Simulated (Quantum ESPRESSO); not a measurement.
# Optical response of TePb, part 2 of 3

Wanted: where TePb starts to absorb, how strongly, and its refractive index.

Quantum ESPRESSO 7.5; DFT, PBE, plane waves with norm-conserving potentials (PseudoDojo), scalar-relativistic, independent-particle optical response without local fields and without the non-local commutator.

So far. Step 2 (Ground state): There is a gap, 0.74 eV on this mesh (points off the mesh can give less), so no carriers' term is needed.

**3. Ground state with the final occupations**

Level of this step: DFT, PBE, plane waves with norm-conserving potentials (PseudoDojo), scalar-relativistic, ground state (Quantum ESPRESSO).

With the gap or the metal settled, the ground state is repeated with the fitting occupations, and the later steps take its density.

Input file scf.in:

```
&control
  calculation = 'scf'
  prefix = 'x'
  outdir = './tmp'
  pseudo_dir = './'
  verbosity = 'high'
/
&system
  ibrav = 0
  nat = 2
  ntyp = 2
  ecutwfc = 70
  occupations = 'fixed'
/
&electrons
  conv_thr = 1e-09
  electron_maxstep = 100
/
ATOMIC_SPECIES
  Pb 1.0 Pb.upf
  Te 1.0 Te.upf
CELL_PARAMETERS angstrom
  0.000000000000 3.231000000000 3.231000000000
  3.231000000000 0.000000000000 3.231000000000
  3.231000000000 3.231000000000 0.000000000000
ATOMIC_POSITIONS crystal
  Pb 0.000000000000 0.000000000000 0.000000000000
  Te 0.500000000000 0.500000000000 0.500000000000
K_POINTS automatic
  6 6 6 0 0 0
```

Launch:

```sh
$ mpirun -n 4 pw.x -nk 4 -in scf.in
```

The program printed:

```text
[banner, memory and clock lines left out]

     using ibrav=0 with symmetry is DISCOURAGED, use correct ibrav instead

     G-vector sticks info

     bravais-lattice index     =            0
     lattice parameter (alat)  =       8.6348  a.u.
     unit-cell volume          =     455.2369 (a.u.)^3
     number of atoms/cell      =            2
     number of atomic types    =            2
     number of electrons       =        30.00
     number of Kohn-Sham states=           15
     kinetic-energy cutoff     =      70.0000  Ry
     charge density cutoff     =     280.0000  Ry
     scf convergence threshold =      1.0E-09
     mixing beta               =       0.7000
     number of iterations used =            8  plain     mixing
     Exchange-correlation= PBE
                           (   1   4   3   4   0   0   0)

     celldm(1)=   8.634771  celldm(2)=   0.000000  celldm(3)=   0.000000
     celldm(4)=   0.000000  celldm(5)=   0.000000  celldm(6)=   0.000000

     crystal axes: (cart. coord. in units of alat)
               a(1) = (   0.000000   0.707107   0.707107 )
               a(2) = (   0.707107   0.000000   0.707107 )
               a(3) = (   0.707107   0.707107   0.000000 )

     reciprocal axes: (cart. coord. in units 2 pi/alat)
               b(1) = ( -0.707107  0.707107  0.707107 )
               b(2) = (  0.707107 -0.707107  0.707107 )
               b(3) = (  0.707107  0.707107 -0.707107 )

     ./Pb.upf
     Pseudo is Norm-conserving + core correction, Zval = 14.0
     Generated using ONCVPSP code by D. R. Hamann
     Using radial grid of 1678 points,  6 beta functions with:
                l(1) =   0
                l(2) =   0
                l(3) =   1
                l(4) =   1
                l(5) =   2
                l(6) =   2

     ./Te.upf
     Pseudo is Norm-conserving + core correction, Zval = 16.0
     Generated using ONCVPSP code by D. R. Hamann
     Using radial grid of 1294 points,  6 beta functions with:
                l(1) =   0
                l(2) =   0
                l(3) =   1
                l(4) =   1
                l(5) =   2
                l(6) =   2

     atomic species   valence    mass     pseudopotential
     Pb               14.00     1.00000     Pb( 1.00)
     Te               16.00     1.00000     Te( 1.00)

     48 Sym. Ops., with inversion, found

                                    s                        frac. trans.

     [... symmetry matrices left out ...]
   Cartesian axes

     site n.     atom                  positions (alat units)
         1        Pb     tau(   1) = (   0.0000000   0.0000000   0.0000000  )
         2        Te     tau(   2) = (   0.7071068   0.7071068   0.7071068  )

   Crystallographic axes

     site n.     atom                  positions (cryst. coord.)
         1        Pb     tau(   1) = (  0.0000000  0.0000000  0.0000000  )
         2        Te     tau(   2) = (  0.5000000  0.5000000  0.5000000  )

     number of k points=    16
                       cart. coord. in units 2pi/alat
        k(    1) = (   0.0000000   0.0000000   0.0000000), wk =   0.0092593
        k(    2) = (   0.1178511   0.1178511  -0.1178511), wk =   0.0740741
        k(    3) = (   0.2357023   0.2357023  -0.2357023), wk =   0.0740741
        k(    4) = (  -0.3535534  -0.3535534   0.3535534), wk =   0.0370370
        k(    5) = (   0.2357023   0.0000000  -0.0000000), wk =   0.0555556
        k(    6) = (   0.3535534   0.1178511  -0.1178511), wk =   0.2222222
        k(    7) = (  -0.2357023  -0.4714045   0.4714045), wk =   0.2222222
        k(    8) = (  -0.1178511  -0.3535534   0.3535534), wk =   0.2222222
        k(    9) = (   0.0000000  -0.2357023   0.2357023), wk =   0.1111111
        k(   10) = (   0.4714045   0.0000000  -0.0000000), wk =   0.0555556
        k(   11) = (  -0.1178511  -0.5892557   0.5892557), wk =   0.2222222
        k(   12) = (  -0.0000000  -0.4714045   0.4714045), wk =   0.1111111
        k(   13) = (  -0.7071068   0.0000000   0.0000000), wk =   0.0277778
        k(   14) = (  -0.2357023  -0.4714045   0.7071068), wk =   0.2222222
        k(   15) = (  -0.1178511  -0.3535534   0.5892557), wk =   0.2222222
        k(   16) = (  -0.7071068   0.2357023   0.0000000), wk =   0.1111111

                       cryst. coord.
[...]
k(    9) = (   0.0000000   0.1666667  -0.1666667), wk =   0.1111111
        k(   10) = (  -0.0000000   0.3333333   0.3333333), wk =   0.0555556
        k(   11) = (   0.0000000   0.3333333  -0.5000000), wk =   0.2222222
        k(   12) = (   0.0000000   0.3333333  -0.3333333), wk =   0.1111111
        k(   13) = (   0.0000000  -0.5000000  -0.5000000), wk =   0.0277778
        k(   14) = (   0.1666667   0.3333333  -0.5000000), wk =   0.2222222
        k(   15) = (   0.1666667   0.3333333  -0.3333333), wk =   0.2222222
        k(   16) = (   0.1666667  -0.5000000  -0.3333333), wk =   0.1111111

     Dense  grid:    35845 G-vectors     FFT dimensions: (  45,  45,  45)

     Initial potential from superposition of free atoms

     starting charge      29.9977, renormalised to      30.0000
     Starting wfcs are   18 randomized atomic wfcs

     Self-consistent Calculation

     iteration #  1     ecut=    70.00 Ry     beta= 0.70
     Davidson diagonalization with overlap

            56 MiB given to the printing process from OS
            27 MiB allocation reported by mallinfo(arena+hblkhd)
------------------
     ethr =  1.00E-02,  avg # of iterations =  2.0

     Threshold (ethr) on eigenvalues was too large:
     Diagonalizing with lowered threshold

     Davidson diagonalization with overlap

            61 MiB given to the printing process from OS
            31 MiB allocation reported by mallinfo(arena+hblkhd)
------------------
     ethr =  1.32E-04,  avg # of iterations =  3.8

     total energy              =    -350.52845239 Ry
     estimated scf accuracy    <       0.03473395 Ry

     iteration #  2     ecut=    70.00 Ry     beta= 0.70
     Davidson diagonalization with overlap

            71 MiB given to the printing process from OS
            41 MiB allocation reported by mallinfo(arena+hblkhd)
------------------
     ethr =  1.16E-04,  avg # of iterations =  3.8

     total energy              =    -350.53829656 Ry
     estimated scf accuracy    <       0.01356924 Ry

     iteration #  3     ecut=    70.00 Ry     beta= 0.70
     Davidson diagonalization with overlap

            72 MiB given to the printing process from OS
            42 MiB allocation reported by mallinfo(arena+hblkhd)
------------------
     ethr =  4.52E-05,  avg # of iterations =  3.2

     total energy              =    -350.54110449 Ry
     estimated scf accuracy    <       0.00012528 Ry

     iteration #  4     ecut=    70.00 Ry     beta= 0.70
     Davidson diagonalization with overlap

            73 MiB given to the printing process from OS
            43 MiB allocation reported by mallinfo(arena+hblkhd)
------------------
     ethr =  4.18E-07,  avg # of iterations =  5.5

     total energy              =    -350.54116574 Ry
     estimated scf accuracy    <       0.00010561 Ry

     iteration #  5     ecut=    70.00 Ry     beta= 0.70
     Davidson diagonalization with overlap

            74 MiB given to the printing process from OS
            44 MiB allocation reported by mallinfo(arena+hblkhd)
------------------
     ethr =  3.52E-07,  avg # of iterations =  3.7

     total energy              =    -350.54119650 Ry
     estimated scf accuracy    <       0.00000673 Ry

     iteration #  6     ecut=    70.00 Ry     beta= 0.70
     Davidson diagonalization with overlap

            75 MiB given to the printing process from OS
            45 MiB allocation reported by mallinfo(arena+hblkhd)
------------------
     ethr =  2.24E-08,  avg # of iterations =  3.5

     total energy              =    -350.54119797 Ry
     estimated scf accuracy    <       0.00000006 Ry

     iteration #  7     ecut=    70.00 Ry     beta= 0.70
     Davidson diagonalization with overlap

            76 MiB given to the printing process from OS
            46 MiB allocation reported by mallinfo(arena+hblkhd)
------------------
     ethr =  2.00E-10,  avg # of iterations =  5.7

     total energy              =    -350.54119804 Ry
     estimated scf accuracy    <       0.00000006 Ry

     iteration #  8     ecut=    70.00 Ry     beta= 0.70
     Davidson diagonalization with overlap

            77 MiB given to the printing process from OS
            47 MiB allocation reported by mallinfo(arena+hblkhd)
------------------
     ethr =  2.00E-10,  avg # of iterations =  3.7

     total energy              =    -350.54119806 Ry
     estimated scf accuracy    <          6.4E-09 Ry

     iteration #  9     ecut=    70.00 Ry     beta= 0.70
     Davidson diagonalization with overlap

            78 MiB given to the printing process from OS
            49 MiB allocation reported by mallinfo(arena+hblkhd)
------------------
     ethr =  2.14E-11,  avg # of iterations =  3.2

     End of self-consistent calculation

          k = 0.0000 0.0000 0.0000 (  4573 PWs)   bands (ev):

   -27.1665 -27.1665 -27.1617 -27.1617 -27.1617  -7.6806  -7.6806  -7.6737
    -7.6737  -7.6737  -2.9887   3.4271   7.6943   7.6943   7.6943

     occupation numbers
     1.0000   1.0000   1.0000   1.0000   1.0000   1.0000   1.0000   1.0000
     1.0000   1.0000   1.0000   1.0000   1.0000   1.0000   1.0000

          k = 0.1179 0.1179-0.1179 (  4498 PWs)   bands (ev):

   -27.1664 -27.1664 -27.1616 -27.1615 -27.1615  -7.6842  -7.6842  -7.6731
    -7.6698  -7.6698  -2.7526   2.7012   7.7642   7.7642   8.0794

     occupation numbers
     1.0000   1.0000   1.0000   1.0000   1.0000   1.0000   1.0000   1.0000
     1.0000   1.0000   1.0000   1.0000   1.0000   1.0000   1.0000

          k = 0.2357 0.2357-0.2357 (  4546 PWs)   bands (ev):

   -27.1663 -27.1663 -27.1615 -27.1613 -27.1613  -7.6925  -7.6925  -7.6720
    -7.6609  -7.6609  -2.1084   1.3075   7.9743   7.9743   8.6528

     occupation numbers
     1.0000   1.0000   1.0000   1.0000   1.0000   1.0000   1.0000   1.0000
     1.0000   1.0000   1.0000   1.0000   1.0000   1.0000   1.0000

          k =-0.3536-0.3536 0.3536 (  4476 PWs)   bands (ev):

   -27.1663 -27.1663 -27.1614 -27.1612 -27.1612  -7.6967  -7.6967  -7.6715
    -7.6563  -7.6563  -1.5573   0.4464   8.1454   8.1454   9.0348

     occupation numbers
     1.0000   1.0000   1.0000   1.0000   1.0000   1.0000   1.0000   1.0000
     1.0000   1.0000   1.0000   1.0000   1.0000   1.0000   1.0000

     [... further k points left out ...]

     highest occupied level (ev):     9.0348

!    total energy              =    -350.54119806 Ry
     estimated scf accuracy    <          5.8E-11 Ry

     The total energy is the sum of the following terms:
     one-electron contribution =    -133.49123260 Ry
     hartree contribution      =      81.89448695 Ry
     xc contribution           =     -89.25876137 Ry
     ewald contribution        =    -209.68569103 Ry

     convergence has been achieved in   9 iterations

     XML data file, charge density, pseudopotentials, collected wavefunctions

                                        0.00s GPU  (     202 calls)
```

It took 6.7 s on 4 MPI ranks of Arm Neoverse V1, shared host; peak memory 0.08 GiB; 26 s of CPU time.

**4. Bands on the whole mesh, 9×9×9**

The response needs many more empty bands than the density does.

This step: DFT, PBE, plane waves with norm-conserving potentials (PseudoDojo), scalar-relativistic, bands at fixed density (Quantum ESPRESSO 7.5).

nscf.in, as its differences from scf.in of step 3:

```diff
@@ -1,3 +1,3 @@
 &control
-  calculation = 'scf'
+  calculation = 'nscf'
   prefix = 'x'
@@ -5,3 +5,2 @@
   pseudo_dir = './'
-  verbosity = 'high'
 /
@@ -13,2 +12,5 @@
   occupations = 'fixed'
+  nbnd = 42
+  nosym = .true.
+  noinv = .true.
 /
@@ -17,2 +19,3 @@
   electron_maxstep = 100
+  diago_full_acc = .true.
 /
@@ -29,2 +32,2 @@
 K_POINTS automatic
-  6 6 6 0 0 0
+  9 9 9 0 0 0
```

Launch:

```sh
$ mpirun -n 4 pw.x -nk 4 -in nscf.in
```

The program printed:

```text
[banner, memory and clock lines left out]

     Atomic positions and unit cell read from directory:

     G-vector sticks info

     bravais-lattice index     =            0
     lattice parameter (alat)  =       8.6348  a.u.
     unit-cell volume          =     455.2369 (a.u.)^3
     number of atoms/cell      =            2
     number of atomic types    =            2
     number of electrons       =        30.00
     number of Kohn-Sham states=           42
     kinetic-energy cutoff     =      70.0000  Ry
     charge density cutoff     =     280.0000  Ry
     Exchange-correlation= PBE
                           (   1   4   3   4   0   0   0)

     celldm(1)=   8.634771  celldm(2)=   0.000000  celldm(3)=   0.000000
     celldm(4)=   0.000000  celldm(5)=   0.000000  celldm(6)=   0.000000

     crystal axes: (cart. coord. in units of alat)
               a(1) = (   0.000000   0.707107   0.707107 )
               a(2) = (   0.707107   0.000000   0.707107 )
               a(3) = (   0.707107   0.707107   0.000000 )

     reciprocal axes: (cart. coord. in units 2 pi/alat)
               b(1) = ( -0.707107  0.707107  0.707107 )
               b(2) = (  0.707107 -0.707107  0.707107 )
               b(3) = (  0.707107  0.707107 -0.707107 )

     ./Pb.upf
     Pseudo is Norm-conserving + core correction, Zval = 14.0
     Generated using ONCVPSP code by D. R. Hamann
     Using radial grid of 1678 points,  6 beta functions with:
                l(1) =   0
                l(2) =   0
                l(3) =   1
                l(4) =   1
                l(5) =   2
                l(6) =   2

     ./Te.upf
     Pseudo is Norm-conserving + core correction, Zval = 16.0
     Generated using ONCVPSP code by D. R. Hamann
     Using radial grid of 1294 points,  6 beta functions with:
                l(1) =   0
                l(2) =   0
                l(3) =   1
                l(4) =   1
                l(5) =   2
                l(6) =   2

     atomic species   valence    mass     pseudopotential
     Pb               14.00     1.00000     Pb( 1.00)
     Te               16.00     1.00000     Te( 1.00)

     No symmetry found

   Cartesian axes

     site n.     atom                  positions (alat units)
         1        Pb     tau(   1) = (   0.0000000   0.0000000   0.0000000  )
         2        Te     tau(   2) = (   0.7071068   0.7071068   0.7071068  )

     number of k points=   729

     Number of k-points >= 100: set verbosity='high' to print them.

     Dense  grid:    35845 G-vectors     FFT dimensions: (  45,  45,  45)

     The potential is recalculated from file :

     Starting wfcs are   18 randomized atomic wfcs +   24 random wfcs

     Band Structure Calculation
     Davidson diagonalization with overlap

     ethr =  3.33E-12,  avg # of iterations = 43.8

     End of band structure calculation

     Number of k-points >= 100: set verbosity='high' to print the bands.

     highest occupied, lowest unoccupied level (ev):     8.9664    9.8797

     XML data file, pseudopotentials, collected wavefunctions

                                        0.00s GPU  (    9200 calls)

[... left out ...]
ulation
     Davidson diagonalization with overlap

     ethr =  3.33E-12,  avg # of iterations = 43.8

     End of band structure calculation

     Number of k-points >= 100: set verbosity='high' to print the bands.

     highest occupied, lowest unoccupied level (ev):     8.9664    9.8797

     XML data file, pseudopotentials, collected wavefunctions

                                        0.00s GPU  (    9200 calls)
```

It took 9.1 min on 4 MPI ranks; peak memory 0.07 GiB; 36 min of CPU time.

(Part 2 of 3 ends here.)

[Machine, clock, banner and «Message from routine» lines are left out of the logs.]

[Logs are printed without paths, hosts, clocks, repeated set-up lines and the standing remarks that a program may print on its own settings, such as how far it seeks lower states.]

[Hosts, paths, dates, database ids (printed as entryN), source tags and the programs' standing remarks are cut or masked in the printed files.]
